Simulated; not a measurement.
**MgO (Fm-3m): La_Mg, q = 0**

How does the lattice of MgO (Fm-3m) respond to La_Mg at charge 0, and which states lie at the filling edge? The model is a cell of 54 host atoms with 1 Mg taken out and 1 La put in.

Calculated with an electronic-structure code; plane-wave PAW DFT, r2SCAN; relaxation and single points of a defect supercell.

### Step 1. Set-up

The cell holds 54 atoms: 26 Mg, 27 O and 1 La. Cell: a = 8.925 Å, b = 8.925 Å, c = 8.925 Å, α = 60.0°, β = 60.0°, γ = 60.0°. It derives from MgO (space group Fm-3m). Nearest the centre at fractional (0.667, 0.667, 0.333): La51 at 0.00 Å, O28 at 2.10 Å, O32 at 2.10 Å, O44 at 2.10 Å, O50 at 2.10 Å, O46 at 2.10 Å, O34 at 2.10 Å, Mg35 at 2.98 Å.

Screening for the image-charge correction: ε∞ = 3.24, ε0 = 10.37, from a response run on this crystal (DFPT, PBEsol) at that run's own cell.

The cell's shortest repeat is 8.9 Å.

The run is spin-polarised, with the moment locked to 1 μB.

### Step 2. Relaxing the atoms, r2SCAN

Each atom starts 0.05 Å or so off its site in a random direction: a symmetric start keeps its symmetry, and would miss off-centre moves and Jahn–Teller distortions. Forces are taken at one point at (¼, ¼, ¼). The electron count is odd, so at least one spin is unpaired; this run locks the moment at 1 μB.

q0_M1.relax/input.yaml reads:

```yaml
crystal:
  lattice:
    - [0.0, 6.31124291, 6.31124291]
    - [6.31124291, 0.0, 6.31124291]
    - [6.31124291, 6.31124291, 0.0]
  atoms:
    - { symbol: Mg, position: [0.0, 0.0, 0.0] }
    - { symbol: O, position: [0.16666667, 0.16666667, 0.16666667] }
    - { symbol: Mg, position: [0.0, 0.0, 0.33333333] }
    - { symbol: O, position: [0.16666667, 0.16666667, 0.5] }
    - { symbol: Mg, position: [0.0, 0.0, 0.66666667] }
    - { symbol: O, position: [0.16666667, 0.16666667, 0.83333333] }
    - { symbol: Mg, position: [0.0, 0.33333333, 0.0] }
    - { symbol: O, position: [0.16666667, 0.5, 0.16666667] }
    - { symbol: Mg, position: [0.0, 0.33333333, 0.33333333] }
    - { symbol: O, position: [0.16666667, 0.5, 0.5] }
    - { symbol: Mg, position: [0.0, 0.33333333, 0.66666667] }
    - { symbol: O, position: [0.16666667, 0.5, 0.83333333] }
    - { symbol: Mg, position: [0.0, 0.66666667, 0.0] }
    - { symbol: O, position: [0.16666667, 0.83333333, 0.16666667] }
    - { symbol: Mg, position: [0.0, 0.66666667, 0.33333333] }
    - { symbol: O, position: [0.16666667, 0.83333333, 0.5] }
    - { symbol: Mg, position: [0.0, 0.66666667, 0.66666667] }
    - { symbol: O, position: [0.16666667, 0.83333333, 0.83333333] }
    - { symbol: Mg, position: [0.33333333, 0.0, 0.0] }
    - { symbol: O, position: [0.5, 0.16666667, 0.16666667] }
    - { symbol: Mg, position: [0.33333333, 0.0, 0.33333333] }
    - { symbol: O, position: [0.5, 0.16666667, 0.5] }
    - { symbol: Mg, position: [0.33333333, 0.0, 0.66666667] }
    - { symbol: O, position: [0.5, 0.16666667, 0.83333333] }
    - { symbol: Mg, position: [0.33333333, 0.33333333, 0.0] }
    - { symbol: O, position: [0.5, 0.5, 0.16666667] }
    - { symbol: Mg, position: [0.33333333, 0.33333333, 0.33333333] }
    - { symbol: O, position: [0.5, 0.5, 0.5] }
    - { symbol: Mg, position: [0.33333333, 0.33333333, 0.66666667] }
    - { symbol: O, position: [0.5, 0.5, 0.83333333] }
    - { symbol: Mg, position: [0.33333333, 0.66666667, 0.0] }
    - { symbol: O, position: [0.5, 0.83333333, 0.16666667] }
    - { symbol: Mg, position: [0.33333333, 0.66666667, 0.33333333] }
    - { symbol: O, position: [0.5, 0.83333333, 0.5] }
    - { symbol: Mg, position: [0.33333333, 0.66666667, 0.66666667] }
    - { symbol: O, position: [0.5, 0.83333333, 0.83333333] }
    - { symbol: Mg, position: [0.66666667, 0.0, 0.0] }
    - { symbol: O, position: [0.83333333, 0.16666667, 0.16666667] }
    - { symbol: Mg, position: [0.66666667, 0.0, 0.33333333] }
    - { symbol: O, position: [0.83333333, 0.16666667, 0.5] }
    - { symbol: Mg, position: [0.66666667, 0.0, 0.66666667] }
    - { symbol: O, position: [0.83333333, 0.16666667, 0.83333333] }
    - { symbol: Mg, position: [0.66666667, 0.33333333, 0.0] }
    - { symbol: O, position: [0.83333333, 0.5, 0.16666667] }
    - { symbol: Mg, position: [0.66666667, 0.33333333, 0.33333333] }
    - { symbol: O, position: [0.83333333, 0.5, 0.5] }
    - { symbol: Mg, position: [0.66666667, 0.33333333, 0.66666667] }
    - { symbol: O, position: [0.83333333, 0.5, 0.83333333] }
    - { symbol: Mg, position: [0.66666667, 0.66666667, 0.0] }
    - { symbol: O, position: [0.83333333, 0.83333333, 0.16666667] }
    - { symbol: La, position: [0.66666667, 0.66666667, 0.33333333] }
    - { symbol: O, position: [0.83333333, 0.83333333, 0.5] }
    - { symbol: Mg, position: [0.66666667, 0.66666667, 0.66666667] }
    - { symbol: O, position: [0.83333333, 0.83333333, 0.83333333] }
  host:
    repeats: [3, 3, 3]
    atoms:
      - { symbol: Mg, position: [0.0, 0.0, 0.0] }
      - { symbol: O, position: [0.5, 0.5, 0.5] }
basis:
  ecutwfc: 500
  xc_grid: 2
hamiltonian:
  xc: r2scan
  pseudopotentials: { kind: paw, paw: { folder: soft_1 } }
kpoints:
  mp_grid: { grid: [1, 1, 1], shift: [0.25, 0.25, 0.25] }
magnetization:
  spin_polarized: true
  initial_magnetization: 1
  spin_locking: { lock_magnetization: hard }
scf:
  occupations: { method: fixed }
  max_iter: 80
output:
  forces: true
  charged_corrections:
    epsilon: 3.24
    static_epsilon: 10.37
    defect_position: [0.666667, 0.666667, 0.333333]
relax:
  f_tol: 0.02
  max_steps: 80
  random_displacement: { amplitude: 0.05, seed: 9077 }
checkpoint:
  write: "../q0_M1.relax.run"
  compress: false
  write_wavefunctions: true
  write_every: 100000
```

On the command line:

```
$ dft run input.yaml --threads 4 --pin off --max-ram 7536MiB --backend cpu --events-out ev --progress --plain --runs-dir out
```

Numbers of over 12 decimals in the logs are rounded to 6 here.

The log of the run:

```text
[... repeated set-up lines and file paths are left out, and long positions are rounded to six places ...]
Warning: This run holds its total moment fixed (magnetization.spin_locking.lock_magnetization: hard) and mixes its density by anderson or broyden (scf.mixing.algorithm, typed or taken by auto). [...]
Engine: dft, aarch64-unknown-linux-gnu
Pseudopotentials: kind: paw
Pseudopotential: Mg, paw, valence charge 10, recommended cutoff 500 eV (meta_gga), soft_1/Mg.paw
Pseudopotential: O, paw, valence charge 6, recommended cutoff 500 eV (meta_gga), soft_1/O.paw
Pseudopotential: La, paw, valence charge 11, recommended cutoff 500 eV (meta_gga), soft_1/La.paw
Functional definition: r2SCAN
  parameter k0 = 0.174
  parameter k1 = 0.065
  parameter a1 = 4.9479
  exchange = r2scan_x(k0 = k0, k1 = k1, a1 = a1)
  correlation = r2scan_c
Crystal: 54 atoms, lattice volume = 502.776 Å³
Basis set: ecut = 500 eV, 12675 PW (Γ), exchange–correlation on 144×144×144 points (8 copies of the dense FFT grid, shifted against one another)
Bands: 271, of which v1, the nominal top of the filled ones, is band 217 counted from 1 (216 counted from 0)
Symmetry: 1 space group operations
k-points: 1
Non-local potential: Mg, projectors of the file, l = 0: 3, l = 1: 2, l = 2: 1
Non-local potential: O, projectors of the file, l = 0: 2, l = 1: 2, l = 2: 1
Non-local potential: La, projectors of the file, l = 0: 3, l = 1: 2, l = 2: 2, l = 3: 3
PAW form: soft (Blöchl's): semilocal exchange-correlation on the pseudo side does not see the compensation charge
PAW frozen core: Mg, regenerated for the run's functional (the file was generated under x = pbe(κ = 0.804, μ = 0.219515), c = pbe(β = 0.066725))
PAW frozen core: O, regenerated for the run's functional (the file was generated under x = pbe(κ = 0.804, μ = 0.219515), c = pbe(β = 0.066725))
PAW frozen core: La, regenerated for the run's functional (the file was generated under x = pbe(κ = 0.804, μ = 0.219515), c = pbe(β = 0.066725))
PAW one-centre angular grid: Mg, 302 points (default); XC on 224 Gauss nodes
PAW one-centre angular grid: O, 302 points (default); XC on 160 Gauss nodes
PAW one-centre angular grid: La, 974 points (default); XC on 160 Gauss nodes
Initial density: superposition of atomic densities (chi_scale 0.1, normalization cell, long waves kept (reshape's long-wave potential 0.06 eV rms))
Starting moments: Σ|m| = 1 μB on 54 of 54 sites
Initial wavefunctions: pseudopotential atomic-orbital guess
Functional: x = r2scan, c = r2scan; τ floored in thin density (d = 2e-4 eV/Å³)
SCF iter   1: F=—  HF=-71776.460751 eV  |F-HF|=—  |Δ(HF+E_count)|=         —  Δρ=5.16e-2 (↑5.16e-2 ↓4.17e-2)  dr2=4.40e1  dr2_τ=5.81e-1  dr2_m=9.32e-1  M=1.000 μB ∫|m|=1.086 μB  β_m=1.20  ethr=3.10e-3  ⟨swp⟩=4.0  Hψ=1532  notcnv=0  defer=102
preconditioner: auto → Resta (q_TF=auto, 2.661 Å⁻¹)  ε∞=3.4  [insulator: Δε(μ)=0.414 eV  Ē_g=16.068 eV  n_scr=168 (ndim 8)  ℏωp=24.7 eV  f_vac=0.000  ε∞_Penn≈3.4]
spin=Collinear: Resta preconditioning applied to the charge; magnetization (m = ρ↑ − ρ↓) channel mixes plain (no charge-response kernel on spin).
SCF iter   2: F=—  HF=-71777.522767 eV  |F-HF|=—  |Δ(HF+E_count)|=    1.06e0  Δρ=3.39e-2 (↑3.39e-2 ↓3.03e-2)  dr2=9.80e0  dr2_τ=1.77e-1  dr2_m=1.13e0  M=1.000 μB ∫|m|=1.098 μB  β_m=1.20  ethr=3.10e-3  ⟨swp⟩=5.0  Hψ=841  notcnv=0  defer=99  κ⁻¹=1.0e0(r=1)
SCF iter   3: F=—  HF=-71780.455584 eV  |F-HF|=—  |Δ(HF+E_count)|=    2.93e0  Δρ=2.03e-2 (↑1.95e-2 ↓2.03e-2)  dr2=4.98e0  dr2_τ=5.49e-2  dr2_m=3.11e-2  M=1.000 μB ∫|m|=1.064 μB  β_m=1.20  ethr=2.26e-3  ⟨swp⟩=3.0  Hψ=755  notcnv=0  defer=100  κ⁻¹=7.6e-2(r=2)
SCF iter   4: F=—  HF=-71782.616478 eV  |F-HF|=—  |Δ(HF+E_count)|=    2.16e0  Δρ=9.40e-3 (↑9.40e-3 ↓9.34e-3)  dr2=1.13e0  dr2_τ=2.70e-2  dr2_m=5.87e-3  M=1.000 μB ∫|m|=1.071 μB  β_m=1.20  ethr=1.15e-3  ⟨swp⟩=2.5  Hψ=892  notcnv=0  defer=100  κ⁻¹=2.4e-2(r=3)
SCF iter   5: F=—  HF=-71783.456999 eV  |F-HF|=—  |Δ(HF+E_count)|=   8.41e-1  Δρ=3.71e-3 (↑3.61e-3 ↓3.71e-3)  dr2=1.15e-1  dr2_τ=2.78e-3  dr2_m=1.33e-3  M=1.000 μB ∫|m|=1.035 μB  β_m=1.20  ethr=2.61e-4  ⟨swp⟩=3.0  Hψ=835  notcnv=0  defer=105  κ⁻¹=1.9e-3(r=4)
SCF iter   6: F=—  HF=-71783.510741 eV  |F-HF|=—  |Δ(HF+E_count)|=   5.37e-2  Δρ=1.85e-3 (↑1.85e-3 ↓1.75e-3)  dr2=2.88e-2  dr2_τ=5.24e-4  dr2_m=2.30e-4  M=1.000 μB ∫|m|=1.030 μB  β_m=1.20  ethr=2.66e-5  ⟨swp⟩=2.5  Hψ=672  notcnv=0  defer=105  κ⁻¹=5.0e-4(r=5)
SCF iter   7: F=—  HF=-71783.527840 eV  |F-HF|=—  |Δ(HF+E_count)|=   1.71e-2  Δρ=5.91e-4 (↑5.65e-4 ↓5.91e-4)  dr2=3.56e-3  dr2_τ=6.40e-5  dr2_m=4.86e-5  M=1.000 μB ∫|m|=1.029 μB  β_m=1.20  ethr=6.66e-6  ⟨swp⟩=2.0  Hψ=879  notcnv=0  defer=105  κ⁻¹=6.2e-5(r=6)
SCF iter   8: F=—  HF=-71783.532672 eV  |F-HF|=—  |Δ(HF+E_count)|=   4.83e-3  Δρ=2.44e-4 (↑2.40e-4 ↓2.44e-4)  dr2=4.43e-4  dr2_τ=1.56e-5  dr2_m=7.01e-6  M=1.000 μB ∫|m|=1.028 μB  β_m=1.20  ethr=8.22e-7  ⟨swp⟩=2.0  Hψ=771  notcnv=0  defer=105  κ⁻¹=1.4e-5(r=7)
SCF iter   9: F=—  HF=-71783.533800 eV  |F-HF|=—  |Δ(HF+E_count)|=   1.13e-3  Δρ=1.36e-4 (↑1.36e-4 ↓1.34e-4)  dr2=1.25e-4  dr2_τ=5.10e-6  dr2_m=4.98e-7  M=1.000 μB ∫|m|=1.028 μB  β_m=1.20  ethr=1.02e-7  ⟨swp⟩=2.0  Hψ=670  notcnv=0  defer=105  κ⁻¹=1.0e-6(r=8)
SCF iter  10: F=—  HF=-71783.534109 eV  |F-HF|=—  |Δ(HF+E_count)|=   3.09e-4  Δρ=3.06e-5 (↑3.06e-5 ↓2.97e-5)  dr2=8.97e-6  dr2_τ=2.09e-7  dr2_m=2.16e-7  M=1.000 μB ∫|m|=1.028 μB  β_m=1.20  ethr=2.90e-8  ⟨swp⟩=2.0  Hψ=878  notcnv=0  defer=105  κ⁻¹=1.4e-6(r=8)
SCF iter  11: F=-71783.534123 eV  HF=-71783.534120 eV  |F-HF|=3.48e-6  |Δ(HF+E_count)|=   1.09e-5  Δρ=1.67e-5 (↑1.67e-5 ↓1.67e-5)  dr2=2.75e-6  dr2_τ=4.85e-8  dr2_m=9.01e-9  M=1.000 μB ∫|m|=1.028 μB  ethr=2.07e-9  ⟨swp⟩=4.0  Hψ=1413  notcnv=0
SCF 1 converged in 11 iterations: F = -71783.534123 eV  dr2 = 2.75e-6
  greatest PAW one-centre occupation: 1.000 electrons in one spin orbital (limit 2), on the Mg atom at site 10 (counted from 0), in its partial waves of l = 0
relax step   1: F+E_penalty+E_count = -71783.53412343 eV  Δ(F+E_penalty+E_count) = +0.000e0 eV  max|allowed force component| = 4.586e0 eV/Å  Δτ_max = 0.0000 Å  (11 SCF iters, dr2 threshold 1.00e-5 eV, accepted)
[... the SCF cycles and remarks between the steps are left out from here to the last step ...]
relax step   2: F+E_penalty+E_count = -71785.83136249 eV  Δ(F+E_penalty+E_count) = -2.297e0 eV  max|allowed force component| = 1.123e0 eV/Å  Δτ_max = 0.1551 Å  (9 SCF iters, dr2 threshold 1.00e-4 eV, accepted)
relax step   3: F+E_penalty+E_count = -71786.26059460 eV  Δ(F+E_penalty+E_count) = -4.292e-1 eV  max|allowed force component| = 2.581e-1 eV/Å  Δτ_max = 0.0859 Å  (8 SCF iters, dr2 threshold 7.89e-5 eV, accepted)
relax step   4: F+E_penalty+E_count = -71786.29449103 eV  Δ(F+E_penalty+E_count) = -3.390e-2 eV  max|allowed force component| = 3.474e-2 eV/Å  Δτ_max = 0.0548 Å  (8 SCF iters, dr2 threshold 4.16e-6 eV, accepted)
SCF iter   1: F=—  HF=-71786.294495 eV  |F-HF|=—  |Δ(HF+E_count)|=         —  Δρ=1.47e-4 (↑1.43e-4 ↓1.47e-4)  dr2=2.41e-4  dr2_τ=1.04e-3  dr2_m=1.85e-6  M=1.000 μB ∫|m|=1.026 μB  β_m=1.20  ethr=3.96e-7  ⟨swp⟩=4.0  Hψ=976  notcnv=0  defer=104
SCF iter   2: F=—  HF=-71786.294433 eV  |F-HF|=—  |Δ(HF+E_count)|=   6.21e-5  Δρ=1.03e-4 (↑1.03e-4 ↓1.03e-4)  dr2=1.29e-4  dr2_τ=2.96e-6  dr2_m=4.78e-8  M=1.000 μB ∫|m|=1.026 μB  β_m=1.20  ethr=5.57e-8  ⟨swp⟩=2.0  Hψ=808  notcnv=0  defer=104  κ⁻¹=1.0e0(r=1)
SCF iter   3: F=—  HF=-71786.294435 eV  |F-HF|=—  |Δ(HF+E_count)|=   1.25e-6  Δρ=5.39e-5 (↑5.37e-5 ↓5.39e-5)  dr2=3.50e-5  dr2_τ=8.63e-7  dr2_m=3.08e-8  M=1.000 μB ∫|m|=1.026 μB  β_m=1.20  ethr=2.99e-8  ⟨swp⟩=2.0  Hψ=531  notcnv=0  defer=100  κ⁻¹=3.1e-2(r=2)
SCF iter   4: F=—  HF=-71786.295040 eV  |F-HF|=—  |Δ(HF+E_count)|=   6.05e-4  Δρ=1.55e-5 (↑1.48e-5 ↓1.55e-5)  dr2=2.98e-6  dr2_τ=4.68e-8  dr2_m=8.15e-9  M=1.000 μB ∫|m|=1.026 μB  β_m=1.20  ethr=8.08e-9  ⟨swp⟩=2.0  Hψ=835  notcnv=0  defer=100  κ⁻¹=8.3e-4(r=3)
SCF iter   5: F=—  HF=-71786.295041 eV  |F-HF|=—  |Δ(HF+E_count)|=   1.15e-6  Δρ=7.31e-6 (↑7.31e-6 ↓6.43e-6)  dr2=5.61e-7  dr2_τ=9.82e-9  dr2_m=8.57e-9  M=1.000 μB ∫|m|=1.026 μB  β_m=1.20  ethr=6.88e-10  ⟨swp⟩=2.0  Hψ=748  notcnv=0  defer=100  κ⁻¹=2.7e-4(r=4)
SCF iter   6: F=—  HF=-71786.295041 eV  |F-HF|=—  |Δ(HF+E_count)|=   1.72e-7  Δρ=4.22e-6 (↑3.71e-6 ↓4.22e-6)  dr2=1.79e-7  dr2_τ=3.36e-9  dr2_m=1.81e-9  M=1.000 μB ∫|m|=1.026 μB  β_m=1.20  ethr=1.29e-10  ⟨swp⟩=2.0  Hψ=639  notcnv=0  defer=100  κ⁻¹=7.8e-5(r=5)
SCF iter   7: F=—  HF=-71786.295041 eV  |F-HF|=—  |Δ(HF+E_count)|=   8.26e-8  Δρ=1.39e-6 (↑1.39e-6 ↓1.21e-6)  dr2=2.08e-8  dr2_τ=4.82e-10  dr2_m=6.13e-10  M=1.000 μB ∫|m|=1.026 μB  β_m=1.20  ethr=2.31e-11  ⟨swp⟩=3.0  Hψ=1416  notcnv=0  κ⁻¹=1.6e-5(r=6)
SCF iter   8: F=-71786.295041 eV  HF=-71786.295041 eV  |F-HF|=3.35e-9  |Δ(HF+E_count)|=   1.42e-8  Δρ=7.19e-7 (↑7.17e-7 ↓7.19e-7)  dr2=6.74e-9  dr2_τ=1.44e-10  dr2_m=2.40e-11  M=1.000 μB ∫|m|=1.026 μB  ethr=4.81e-12  ⟨swp⟩=3.0  Hψ=1097  notcnv=0
SCF 5 converged in 8 iterations: F = -71786.295041 eV  dr2 = 6.74e-9
relax step   5: F+E_penalty+E_count = -71786.29504134 eV  Δ(F+E_penalty+E_count) = -5.503e-4 eV  max|allowed force component| = 5.373e-3 eV/Å  Δτ_max = 0.0042 Å  (8 SCF iters, accepted)
NSCF: frozen V_eff on 1 k-points
the band table was solved once a step of the walk had ended and its energy, with any forces and stress, was formed, with the checks that follow a solve (2313 applications of the Hamiltonian). They found nothing against the state; [...]
iter 1 solved again at ethr=1.56e-12 eV; its pass at ethr=3.10e-3 eV (dr2=6.77e-9 eV) is discarded
SCF iter   1: F=—  HF=-71786.295041 eV  |F-HF|=—  |Δ(HF+E_count)|=         —  Δρ=7.20e-7 (↑7.17e-7 ↓7.20e-7)  dr2=6.73e-9  dr2_τ=1.44e-10  dr2_m=2.41e-11  M=1.000 μB ∫|m|=1.026 μB  β_m=1.20  ethr=1.56e-12  ⟨swp⟩=2.0  Hψ=1650  notcnv=0
SCF iter   2: F=-71786.295041 eV  HF=-71786.295041 eV  |F-HF|=2.30e-9  |Δ(HF+E_count)|=   2.05e-9  Δρ=5.25e-7 (↑5.25e-7 ↓5.23e-7)  dr2=3.58e-9  dr2_τ=7.62e-11  dr2_m=1.17e-12  M=1.000 μB ∫|m|=1.026 μB  ethr=1.55e-12  ⟨swp⟩=3.0  Hψ=985  notcnv=0
SCF 6 converged in 2 iterations: F = -71786.295041 eV  dr2 = 3.58e-9
NSCF: frozen V_eff on 1 k-points
the band table was solved once a step of the walk had ended and its energy, with any forces and stress, was formed, with the checks that follow a solve (1632 applications of the Hamiltonian). They found nothing against the state; [...]
SCF converged after 2 iterations
Stability not checked: this state was not tested for a lower state beside it, because the mixer in use, unlike msr1, does not test its closes by its own steps (another_mixer; see scf.mixing.algorithm and scf.lower_state_search)
Magnetization: 1.0000 μB (217.0000 up, 216.0000 down)
Absolute magnetization: 1.0262 μB (∫|ρ↑−ρ↓|, with the PAW one-centre terms)
Spin contamination: 0.0002 ħ² per cell (⟨S²⟩ above its minimum at these occupations)
Per-site moments (μB) at R_I (Å): [(0.003221, 0.814396), (0.0091931, 0.846212), (0.00627859, 0.866240), [... 51 left out ...]
Free energy (F): -71786.295041 eV
Harris-Foulkes:  -71786.295041 eV  (|F-HF|=2.30e-9)
Internal energy: -71786.295041 eV  (E = F + TS)
E sigma→0 (E₀):  -71786.295041 eV
Fermi energy:    14.414550 (↑ 14.414550, ↓ 8.239967) eV
--- Per-component energies (eV) ---
  E_band       = -7906.300996
  E_kinetic    = 6755.873574
  E_local      = -44413.487616  (includes V_loc(G=0)·N_el)
  E_nonlocal   = 6554.786847
  E_hartree    = 14858.589054
  E_xc         = -2786.022155
  E_vxc        = -3976.141877  (∫ρ·V_xc dr)
  E_paw        = -17803.002908  (= ΣΔE_a)
  E_vpaw       = -2795.675942  (= ΣTr[D̂ρ^β])
  E_aug_tail   = 0.007285  (compensation charges beyond the density's cutoff)
  E_vtau       = 251.158642  (kinetic-family band-sum trace: ∫τ·v_τ [+ j·A + Jᵃ·Aᵃ] dr)
  E_ewald      = -34951.563524
  E_core_change = -1.475597  (= ΣΔE_core)
  E_smearing   = -0.000000  (= −TS)
  E_closure    = 0.000000  (closes the sum)
  Σ components = -71786.295041   (vs F -71786.295041, Δ=0.00e0)
--- Forces (eV/Å), atoms counted from 1 ---
  atom   1  Mg     0.00000210    -0.00017917    -0.00090547
  atom   2  O     -0.00095970    -0.00042427    -0.00035017
  [... 25 atoms left out ...]
  atom  28  O     -0.00141861    -0.00112533     0.00360725
  [... 3 atoms left out ...]
  atom  32  O     -0.00114370     0.00433299    -0.00132481
  [... 1 atom left out ...]
  atom  34  O     -0.00506119     0.00126352     0.00072181
  atom  35  Mg     0.00084008    -0.00056991    -0.00197171
  [... 8 atoms left out ...]
  atom  44  O      0.00466645    -0.00130283    -0.00124455
  [... 1 atom left out ...]
  atom  46  O      0.00056249    -0.00570805     0.00067849
  atom  47  Mg    -0.00044018     0.00074250    -0.00213370
  [... 2 atoms left out ...]
  atom  50  O      0.00046424     0.00059848    -0.00485461
  atom  51  La     0.00012090    -0.00125550    -0.00080763
  [... 1 atom left out ...]
  atom  53  Mg    -0.00091510    -0.00081340    -0.00063820
  [... 1 atom left out ...]
  max |Σ_I F_I| component: 1.77e-2 eV/Å
--- Band table (eV) ---
  k-point 0 ↑: bands = ["-66.6904", "-66.6889", "-66.6889", "-66.6874", [... 263 left out ...] "21.5759", "21.6084", "21.6085", "21.6743"]
  k-point 0 ↓: bands = ["-66.6851", "-66.6837", "-66.6836", "-66.6822", [... 263 left out ...] "21.6618", "21.6789", "21.6790", "21.7630"]
--- Relaxed structure (5 steps of the walk, 5 accepted, 0 SCFs on fresh bases) ---
  F+E_penalty+E_count = -71786.29504134 eV   max|allowed force component| = 5.373e-3 eV/Å
  atoms:
    - { symbol: Mg, position: [0.002828, 0.002909, -0.003358] }
    - { symbol: O, position: [0.166372, 0.166446, 0.165690] }
    [... 25 atoms left out ...]
    - { symbol: O, position: [0.486424, 0.486500, 0.513763] }
    [... 3 atoms left out ...]
    - { symbol: O, position: [0.486426, 0.847148, 0.153115] }
    [... 1 atom left out ...]
    - { symbol: O, position: [0.485743, 0.846496, 0.513096] }
    - { symbol: Mg, position: [0.323874, 0.666491, 0.675638] }
    [... 8 atoms left out ...]
    - { symbol: O, position: [0.847084, 0.486488, 0.153098] }
    [... 1 atom left out ...]
    - { symbol: O, position: [0.846423, 0.485818, 0.513117] }
    - { symbol: Mg, position: [0.666416, 0.323940, 0.675645] }
    [... 2 atoms left out ...]
    - { symbol: O, position: [0.846413, 0.846504, 0.152438] }
    - { symbol: La, position: [0.666453, 0.666482, 0.333109] }
    [... 1 atom left out ...]
    - { symbol: Mg, position: [0.666317, 0.666401, 0.675745] }
    [... 1 atom left out ...]
```

The job ended after 2.8 min (4 threads of Arm Neoverse V1, shared host; peak memory 2.5 GiB).

Relaxation path:

| step | energy less that of the first step (eV) | largest force component (eV/Å) |
| --- | --- | --- |
| 1 | 0.0000 | 4.5863 |
| 2 | -2.2972 | 1.1235 |
| 3 | -2.7265 | 0.2581 |
| 4 | -2.7604 | 0.0347 |
| 5 | -2.7609 | 0.0054 |

The atoms that moved most (Å, from the sites as typed, ahead of the random displacement, the mean shift of all atoms taken out):

| atom | dx | dy | dz | length |
| --- | --- | --- | --- | --- |
| O46 | -0.004 | 0.168 | -0.004 | 0.169 |
| O50 | -0.004 | -0.004 | 0.168 | 0.169 |
| O34 | 0.168 | -0.004 | -0.004 | 0.168 |
| O44 | -0.168 | 0.004 | 0.004 | 0.168 |
| O28 | 0.004 | 0.004 | -0.168 | 0.168 |
| O32 | 0.004 | -0.168 | 0.004 | 0.168 |
| Mg13 | -0.058 | 0.000 | 0.058 | 0.082 |
| Mg53 | 0.058 | 0.058 | -0.001 | 0.082 |

The largest force component ends at 0.0054 eV/Å, within the tolerance of 0.02 eV/Å. The energy fell by 2.76 eV, counted from the randomly displaced start.

Neighbours of La51 at the end:

| atom | distance (Å) |
| --- | --- |
| O46 | 2.272 |
| O50 | 2.272 |
| O34 | 2.272 |
| O44 | 2.272 |
| O28 | 2.272 |
| O32 | 2.272 |
| Mg15 | 3.057 |
| Mg39 | 3.057 |
| Mg53 | 3.057 |
| Mg9 | 3.057 |
| Mg47 | 3.057 |
| Mg13 | 3.057 |
| Mg37 | 3.057 |
| Mg33 | 3.057 |
| Mg45 | 3.057 |
| Mg49 | 3.057 |

[end of part 1 of 2]

[Logs are printed without paths, hosts, clocks, repeated set-up lines and the standing remarks that a program may print on its own settings, such as how far it seeks lower states.]

[Hosts, paths, dates, database ids (printed as entryN), source tags and the programs' standing remarks are cut or masked in the printed files.]

[A defect's name tells the site on which it was built; relaxed atoms can leave that site.]

[For some hosts the program warned that the k-mesh of the response run may be too coarse for force constants and the static dielectric constant; such warnings are not shown here.]
